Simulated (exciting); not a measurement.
# Cu2O (Cuprite): the Cu L₃ edge from the Bethe–Salpeter equation

Wanted: the near-edge spectrum and the bound core excitons at the Cu L₃ edge of Cu2O (Cuprite).

Calculated with exciting sodium; X-ray absorption, core-level Bethe-Salpeter equation, exchange and statically screened direct term, Tamm-Dancoff, all-electron LAPW+lo LDA.

Most raw output is cut from this account.

The database entry behind the starting cell differs from later determinations by our own check (0.1 to 0.3 % short, probably kX units), so it need not match the best structure at ambient conditions.

## Step 1: Set-up

Symmetry: Pn-3m, No. 224, cubic system. The conventional cell has a = 4.260 Å, b = 4.260 Å, c = 4.260 Å, α = 90.00°, β = 90.00°, γ = 90.00°. Nearest to Cu lie 2 O at 1.84 Å. Nearest to O lie 4 Cu at 1.84 Å. Farther neighbours and most contacts between anions are not listed.

Structure file:

```xyz
6
Lattice="4.2600 0.0000 0.0000 0.0000 4.2600 0.0000 0.0000 0.0000 4.2600" Properties=species:S:1:pos:R:3 pbc="T T T"
Cu    3.1950    1.0650    3.1950
Cu    3.1950    3.1950    1.0650
Cu    1.0650    3.1950    3.1950
Cu    1.0650    1.0650    1.0650
O     2.1300    2.1300    2.1300
O     0.0000    0.0000    0.0000
```

Differences between curves are given as r.m.s. difference over r.m.s. height.

## Step 2: The self-consistent potential

The species files are the program's own, with muffin-tin radii set in the input.

File input.xml:

```
<input>
  <title>Cu2O</title>
  <structure speciespath="." autormt="false" epslat="1.0e-5">
    <crystal>
      <basevect>8.0502332894 0.0000000000 0.0000000000</basevect>
      <basevect>0.0000000000 8.0502332894 0.0000000000</basevect>
      <basevect>0.0000000000 0.0000000000 8.0502332894</basevect>
    </crystal>
    <species speciesfile="Cu.xml" rmt="1.960">
      <atom coord="0.7500000000 0.2500000000 0.7500000000"/>
      <atom coord="0.7500000000 0.7500000000 0.2500000000"/>
      <atom coord="0.2500000000 0.7500000000 0.7500000000"/>
      <atom coord="0.2500000000 0.2500000000 0.2500000000"/>
    </species>
    <species speciesfile="O.xml" rmt="1.421">
      <atom coord="0.5000000000 0.5000000000 0.5000000000"/>
      <atom coord="0.0000000000 0.0000000000 0.0000000000"/>
    </species>
  </structure>
  <groundstate do="fromscratch" xctype="LDA_PW" ngridk="4 4 4" rgkmax="7" gmaxvr="14" nempty="8" swidth="0.001" maxscl="100" epsengy="1e-5"/>
</input>
```

Launch:

```bash
OMP_NUM_THREADS=1 mpirun -n 4 exciting
```

It took 1.8 min on 4 MPI ranks of Arm Neoverse V2, shared host.

The mesh shows a gap of 0.54 eV. Core levels (Dirac, from the valence top):

| atom | level | energy (eV) |
| --- | --- | --- |
| Cu | 2s1/2 | -1057.5 |
| Cu | 2p1/2 | -927.2 |
| Cu | 2p3/2 | -906.8 |
| Cu | 3s1/2 | -111.2 |
| O | 1s1/2 | -503.5 |

## Step 3: A richer basis for the empty states

Each species file gets more local orbitals, built from u and its energy derivative at 0.15 Ha and u at 0.9 Ha.

input.xml is that of step 2.

File SPECIES.xml, added lines:

```
<lo l="L">  <!-- L = 0, 1, 2 -->
  <wf matchingOrder="0" trialEnergy="0.1500" searchE="false"/>
  <wf matchingOrder="1" trialEnergy="0.1500" searchE="false"/>
  <wf matchingOrder="0" trialEnergy="0.9000" searchE="false"/>
</lo>
```

Launch:

```bash
OMP_NUM_THREADS=1 mpirun -n 4 exciting
```

Run time: 1.9 min. Hardware: 4 MPI ranks.

Against the first ground state the total energy moves by -15 meV an atom and the gap by 0.00 eV.

## Step 4: Screening, kernels and BSE for Cu atom 1

The absorber has 2 O at 1.84 Å (linear, site symmetry -3m).

Changes to input.xml since step 3:

```diff
@@ -19,3 +19,19 @@
   </structure>
-  <groundstate do="fromscratch" xctype="LDA_PW" ngridk="4 4 4" rgkmax="7" gmaxvr="14" nempty="8" swidth="0.001" maxscl="100" epsengy="1e-5"/>
+  <groundstate do="skip" xctype="LDA_PW" ngridk="4 4 4" rgkmax="7" gmaxvr="14" nempty="8" swidth="0.001" maxscl="100" epsengy="1e-5"/>
+  <xs xstype="BSE" ngridk="4 4 4" ngridq="4 4 4" vkloff="0.097 0.273 0.493" rgkmax="7" nempty="32" gqmax="3" lmaxapwwf="5" lmaxemat="3" broad="0.01654" tevout="true">
+    <energywindow intv="32.901 34.518" points="440"/>
+    <screening screentype="full" nempty="54"/>
+    <BSE xas="true" xasspecies="1" xasatom="1" xasedge="L3" bsetype="singlet" nstlxas="1 28"/>
+    <qpointset>
+      <qpoint>0 0 0</qpoint>
+    </qpointset>
+    <plan>
+      <doonly task="xsgeneigvec"/>
+      <doonly task="writepmatxs"/>
+      <doonly task="scrgeneigvec"/>
+      <doonly task="scrwritepmat"/>
+      <doonly task="screen"/>
+      <doonly task="scrcoulint"/>
+    </plan>
+  </xs>
 </input>
```

File input.xml for the exchange start (cutoff and plan only):

```
  gqmax="2"
  <plan>
    <doonly task="exccoulint"/>
  </plan>
```

File input.xml for the last start (plan only):

```
  <plan>
    <doonly task="bse"/>
  </plan>
```

Launch:

```bash
OMP_NUM_THREADS=1 mpirun -n 4 exciting
OMP_NUM_THREADS=1 mpirun -n 4 exciting
OMP_NUM_THREADS=4 exciting
```

It took 25 min on 4 MPI ranks.

Wall time by task: xsgeneigvec 38 s, writepmatxs 9.8 s, scrgeneigvec 37 s, scrwritepmat 7 s, screen 5.6 min, scrcoulint 7.6 min, exccoulint 7.6 min, bse 2.4 min.

The Cu L₃ spectrum of Cu atom 1 (energy from the Kohn–Sham onset, core level to the lowest empty state found on the meshes used, 907.27 eV; the ground-state mesh sets it, and the shifted mesh has its lowest transition 0.18 eV above it; Im ε scaled to the maximum of the singlet run; cut below the end of the band set):

| E (eV) | Im ε |
| --- | --- |
| -4.5 | 0.02 |
| -4.0 | 0.03 |
| -3.5 | 0.03 |
| -3.0 | 0.04 |
| -2.5 | 0.06 |
| -2.0 | 0.09 |
| -1.5 | 0.15 |
| -1.0 | 0.32 |
| -0.5 | 0.84 |
| 0.0 | 0.89 |
| 0.5 | 0.70 |
| 1.0 | 0.60 |
| 1.5 | 0.51 |
| 2.0 | 0.42 |
| 2.5 | 0.35 |
| 3.0 | 0.34 |
| 3.5 | 0.34 |
| 4.0 | 0.33 |
| 4.5 | 0.29 |
| 5.0 | 0.28 |
| 5.5 | 0.26 |
| 6.0 | 0.23 |
| 6.5 | 0.22 |
| 7.0 | 0.22 |
| 7.5 | 0.22 |
| 8.0 | 0.20 |
| 8.5 | 0.18 |
| 9.0 | 0.16 |
| 9.5 | 0.17 |
| 10.0 | 0.18 |
| 10.5 | 0.19 |
| 11.0 | 0.22 |
| 11.5 | 0.30 |
| 12.0 | 0.34 |
| 12.5 | 0.30 |
| 13.0 | 0.27 |
| 13.5 | 0.25 |
| 14.0 | 0.24 |
| 14.5 | 0.23 |
| 15.0 | 0.22 |
| 15.5 | 0.20 |
| 16.0 | 0.19 |
| 16.5 | 0.19 |
| 17.0 | 0.21 |
| 17.5 | 0.23 |
| 18.0 | 0.24 |
| 18.5 | 0.24 |
| 19.0 | 0.27 |
| 19.5 | 0.31 |

Maxima (height): -0.3 eV (1.00) and 11.9 eV (0.35).

The Hamiltonian has 7168 rows. The lowest groups of eigenvalues and the brightest ones, on the scale above (the program counts from the shifted mesh's onset, 0.18 eV higher). Core spinors bring spin-forbidden partners, so dark means forbidden by spin or by symmetry, and the shifted mesh splits states that symmetry would keep together:

| energy (eV) | states within 10 meV | relative strength |
| --- | --- | --- |
| -0.338 | 4 | 1.00 |
| -0.031 | 4 | 6.8e-4 |
| 0.066 | 4 | 0.19 |
| 0.205 | 4 | 3.2e-4 |
| 0.252 | 4 | 0.13 |
| 0.374 | 4 | 0.0047 |
| 0.405 | 4 | 0.12 |
| 0.600 | 4 | 0.075 |
| 0.764 | 4 | 0.093 |
| 3.825 | 8 | 0.035 |

## Step 5: Independent particles

Changes to input.xml since step 4:

```diff
@@ -23,3 +23,3 @@
     <screening screentype="full" nempty="54"/>
-    <BSE xas="true" xasspecies="1" xasatom="1" xasedge="L3" bsetype="singlet" nstlxas="1 28"/>
+    <BSE xas="true" xasspecies="1" xasatom="1" xasedge="L3" bsetype="IP" nstlxas="1 28"/>
     <qpointset>
@@ -28,8 +28,3 @@
     <plan>
-      <doonly task="xsgeneigvec"/>
-      <doonly task="writepmatxs"/>
-      <doonly task="scrgeneigvec"/>
-      <doonly task="scrwritepmat"/>
-      <doonly task="screen"/>
-      <doonly task="scrcoulint"/>
+      <doonly task="bse"/>
     </plan>
```

Launch:

```bash
OMP_NUM_THREADS=4 exciting
```

It took 1.5 s on 4 threads.

Maxima (height): 2.0 eV (0.77) and 12.4 eV (0.31). Against the singlet run the r.m.s. difference is 57 %. Moving the earlier curve by +1.7 eV leaves 16 %. The highest maximum lies at 2.0 eV (0.77), against -0.3 eV (1.00).

## Step 6: Exchange alone

Changes to input.xml since step 5:

```diff
@@ -23,3 +23,3 @@
     <screening screentype="full" nempty="54"/>
-    <BSE xas="true" xasspecies="1" xasatom="1" xasedge="L3" bsetype="IP" nstlxas="1 28"/>
+    <BSE xas="true" xasspecies="1" xasatom="1" xasedge="L3" bsetype="RPA" nstlxas="1 28"/>
     <qpointset>
```

Launch:

```bash
OMP_NUM_THREADS=4 exciting
```

It took 2.4 min on 4 threads.

Maxima (height): 2.0 eV (0.77) and 12.4 eV (0.31). The spectrum is that of the independent-particle run within 1 %.

## Step 7: Ground state with other settings

In this try the input is made faulty on purpose, to show what that does.

File input.xml:

```
<input>
  <title>Cu2O</title>
  <structure speciespath="." autormt="false" epslat="1.0e-5">
    <crystal>
      <basevect>8.0502332894 0.0000000000 0.0000000000</basevect>
      <basevect>0.0000000000 8.0502332894 0.0000000000</basevect>
      <basevect>0.0000000000 0.0000000000 8.0502332894</basevect>
    </crystal>
    <species speciesfile="Cu.xml" rmt="1.960">
      <atom coord="0.7500000000 0.2500000000 0.7500000000"/>
      <atom coord="0.7500000000 0.7500000000 0.2500000000"/>
      <atom coord="0.2500000000 0.7500000000 0.7500000000"/>
      <atom coord="0.2500000000 0.2500000000 0.2500000000"/>
    </species>
    <species speciesfile="O.xml" rmt="1.421">
      <atom coord="0.5000000000 0.5000000000 0.5000000000"/>
      <atom coord="0.0000000000 0.0000000000 0.0000000000"/>
    </species>
  </structure>
  <groundstate do="fromscratch" xctype="LDA_PW" ngridk="4 4 4" rgkmax="3.5" gmaxvr="14" nempty="8" swidth="0.001" maxscl="100" epsengy="1e-5"/>
</input>
```

SPECIES.xml, added lines is that of step 3.

Launch:

```bash
OMP_NUM_THREADS=1 mpirun -n 4 exciting
```

Run time: 24 s. Hardware: 4 MPI ranks.

Against the second ground state the total energy moves by 7760 meV an atom and the gap by -0.07 eV.

## Step 8: A changed run

Changes to input.xml since step 7:

```diff
@@ -19,3 +19,19 @@
   </structure>
-  <groundstate do="fromscratch" xctype="LDA_PW" ngridk="4 4 4" rgkmax="3.5" gmaxvr="14" nempty="8" swidth="0.001" maxscl="100" epsengy="1e-5"/>
+  <groundstate do="skip" xctype="LDA_PW" ngridk="4 4 4" rgkmax="3.5" gmaxvr="14" nempty="8" swidth="0.001" maxscl="100" epsengy="1e-5"/>
+  <xs xstype="BSE" ngridk="4 4 4" ngridq="4 4 4" vkloff="0.097 0.273 0.493" rgkmax="3.5" nempty="32" gqmax="3" lmaxapwwf="5" lmaxemat="3" broad="0.01654" tevout="true">
+    <energywindow intv="32.905 34.522" points="440"/>
+    <screening screentype="full" nempty="54"/>
+    <BSE xas="true" xasspecies="1" xasatom="1" xasedge="L3" bsetype="singlet" nstlxas="1 28"/>
+    <qpointset>
+      <qpoint>0 0 0</qpoint>
+    </qpointset>
+    <plan>
+      <doonly task="xsgeneigvec"/>
+      <doonly task="writepmatxs"/>
+      <doonly task="scrgeneigvec"/>
+      <doonly task="scrwritepmat"/>
+      <doonly task="screen"/>
+      <doonly task="scrcoulint"/>
+    </plan>
+  </xs>
 </input>
```

File input.xml for the exchange start (cutoff and plan only):

```
  gqmax="2"
  <plan>
    <doonly task="exccoulint"/>
  </plan>
```

File input.xml for the last start (plan only):

```
  <plan>
    <doonly task="bse"/>
  </plan>
```

Launch:

```bash
OMP_NUM_THREADS=1 mpirun -n 4 exciting
OMP_NUM_THREADS=1 mpirun -n 4 exciting
OMP_NUM_THREADS=4 exciting
```

It took 16 min on 4 MPI ranks.

The run was cut off at its time limit.

What this input changed: basis cutoff rgkmax from 7 to 3.5.

## Step 9: From independent particles to the full kernel

| level | curve passes 0.15 (eV) | highest maximum (eV) | its height |
| --- | --- | --- | --- |
| IP | -0.1 | 2.0 | 0.77 |
| RPA | -0.1 | 2.0 | 0.77 |
| singlet | -1.5 | -0.3 | 1.00 |

| E (eV) | IP | RPA | singlet |
| --- | --- | --- | --- |
| -4.0 | 0.01 | 0.01 | 0.03 |
| -3.0 | 0.02 | 0.02 | 0.04 |
| -2.0 | 0.03 | 0.03 | 0.09 |
| -1.0 | 0.06 | 0.06 | 0.32 |
| 0.0 | 0.18 | 0.18 | 0.89 |
| 1.0 | 0.56 | 0.56 | 0.60 |
| 2.0 | 0.77 | 0.77 | 0.42 |
| 3.0 | 0.54 | 0.54 | 0.34 |
| 4.0 | 0.40 | 0.40 | 0.33 |
| 5.0 | 0.34 | 0.34 | 0.28 |
| 6.0 | 0.28 | 0.28 | 0.23 |
| 7.0 | 0.25 | 0.25 | 0.22 |
| 8.0 | 0.24 | 0.24 | 0.20 |
| 9.0 | 0.18 | 0.18 | 0.16 |
| 10.0 | 0.17 | 0.17 | 0.18 |
| 11.0 | 0.17 | 0.17 | 0.22 |
| 12.0 | 0.28 | 0.28 | 0.34 |
| 13.0 | 0.29 | 0.29 | 0.27 |
| 14.0 | 0.25 | 0.25 | 0.24 |
| 15.0 | 0.25 | 0.25 | 0.22 |
| 16.0 | 0.21 | 0.21 | 0.19 |
| 17.0 | 0.20 | 0.20 | 0.21 |
| 18.0 | 0.22 | 0.22 | 0.24 |
| 19.0 | 0.24 | 0.24 | 0.27 |

## Step 10: What came out

| Quantity | Value |
| --- | --- |
| absorber and edge | Cu L₃, atom 1 |
| surroundings | 2 O at 1.84 Å (linear, site symmetry -3m) |
| first bright state | -0.34 eV from the Kohn–Sham onset, on this mesh |
| highest maximum | -0.3 eV |
| cost of the BSE run | 25 min on 4 MPI ranks of Arm Neoverse V2, shared host; the last task ran on as many threads |

Is a core exciton bound? Undecided on this mesh: the first bright state (over 5 % of the brightest) lies at -0.34 eV from the Kohn–Sham onset and at -0.52 eV from the lowest bare transition of its own mesh. Exchange alone changes the independent-particle spectrum by 0.4 % r.m.s. Binding energies aren't converged on 64 k points, and fine structure above the first lines is partly noise of the mesh. Exchange and the short-range direct term aren't converged in the kernel cutoff. The zero comes from the unshifted 4×4×4 ground-state mesh; it is exact only where the band minimum lies on that mesh. The conduction states carry no spin here, so the exchange coupling to the spinor core hole is only partly held. This core level is treated alone, with no coupling to its spin–orbit partner. The Kohn–Sham onset, 907 eV, is no photon energy (tabulated edge of the element: 932.7 eV): the scale needs a rigid shift. No quasiparticle correction widens the gap or stretches the bands. Vibrations and energy-dependent lifetimes are left out. The structure is a published determination, not relaxed.

[Logs are printed without paths, hosts, clocks, repeated set-up lines and the standing remarks that a program may print on its own settings, such as how far it seeks lower states.]

[Hosts, paths, dates, database ids (printed as entryN), source tags and the programs' standing remarks are cut or masked in the printed files.]
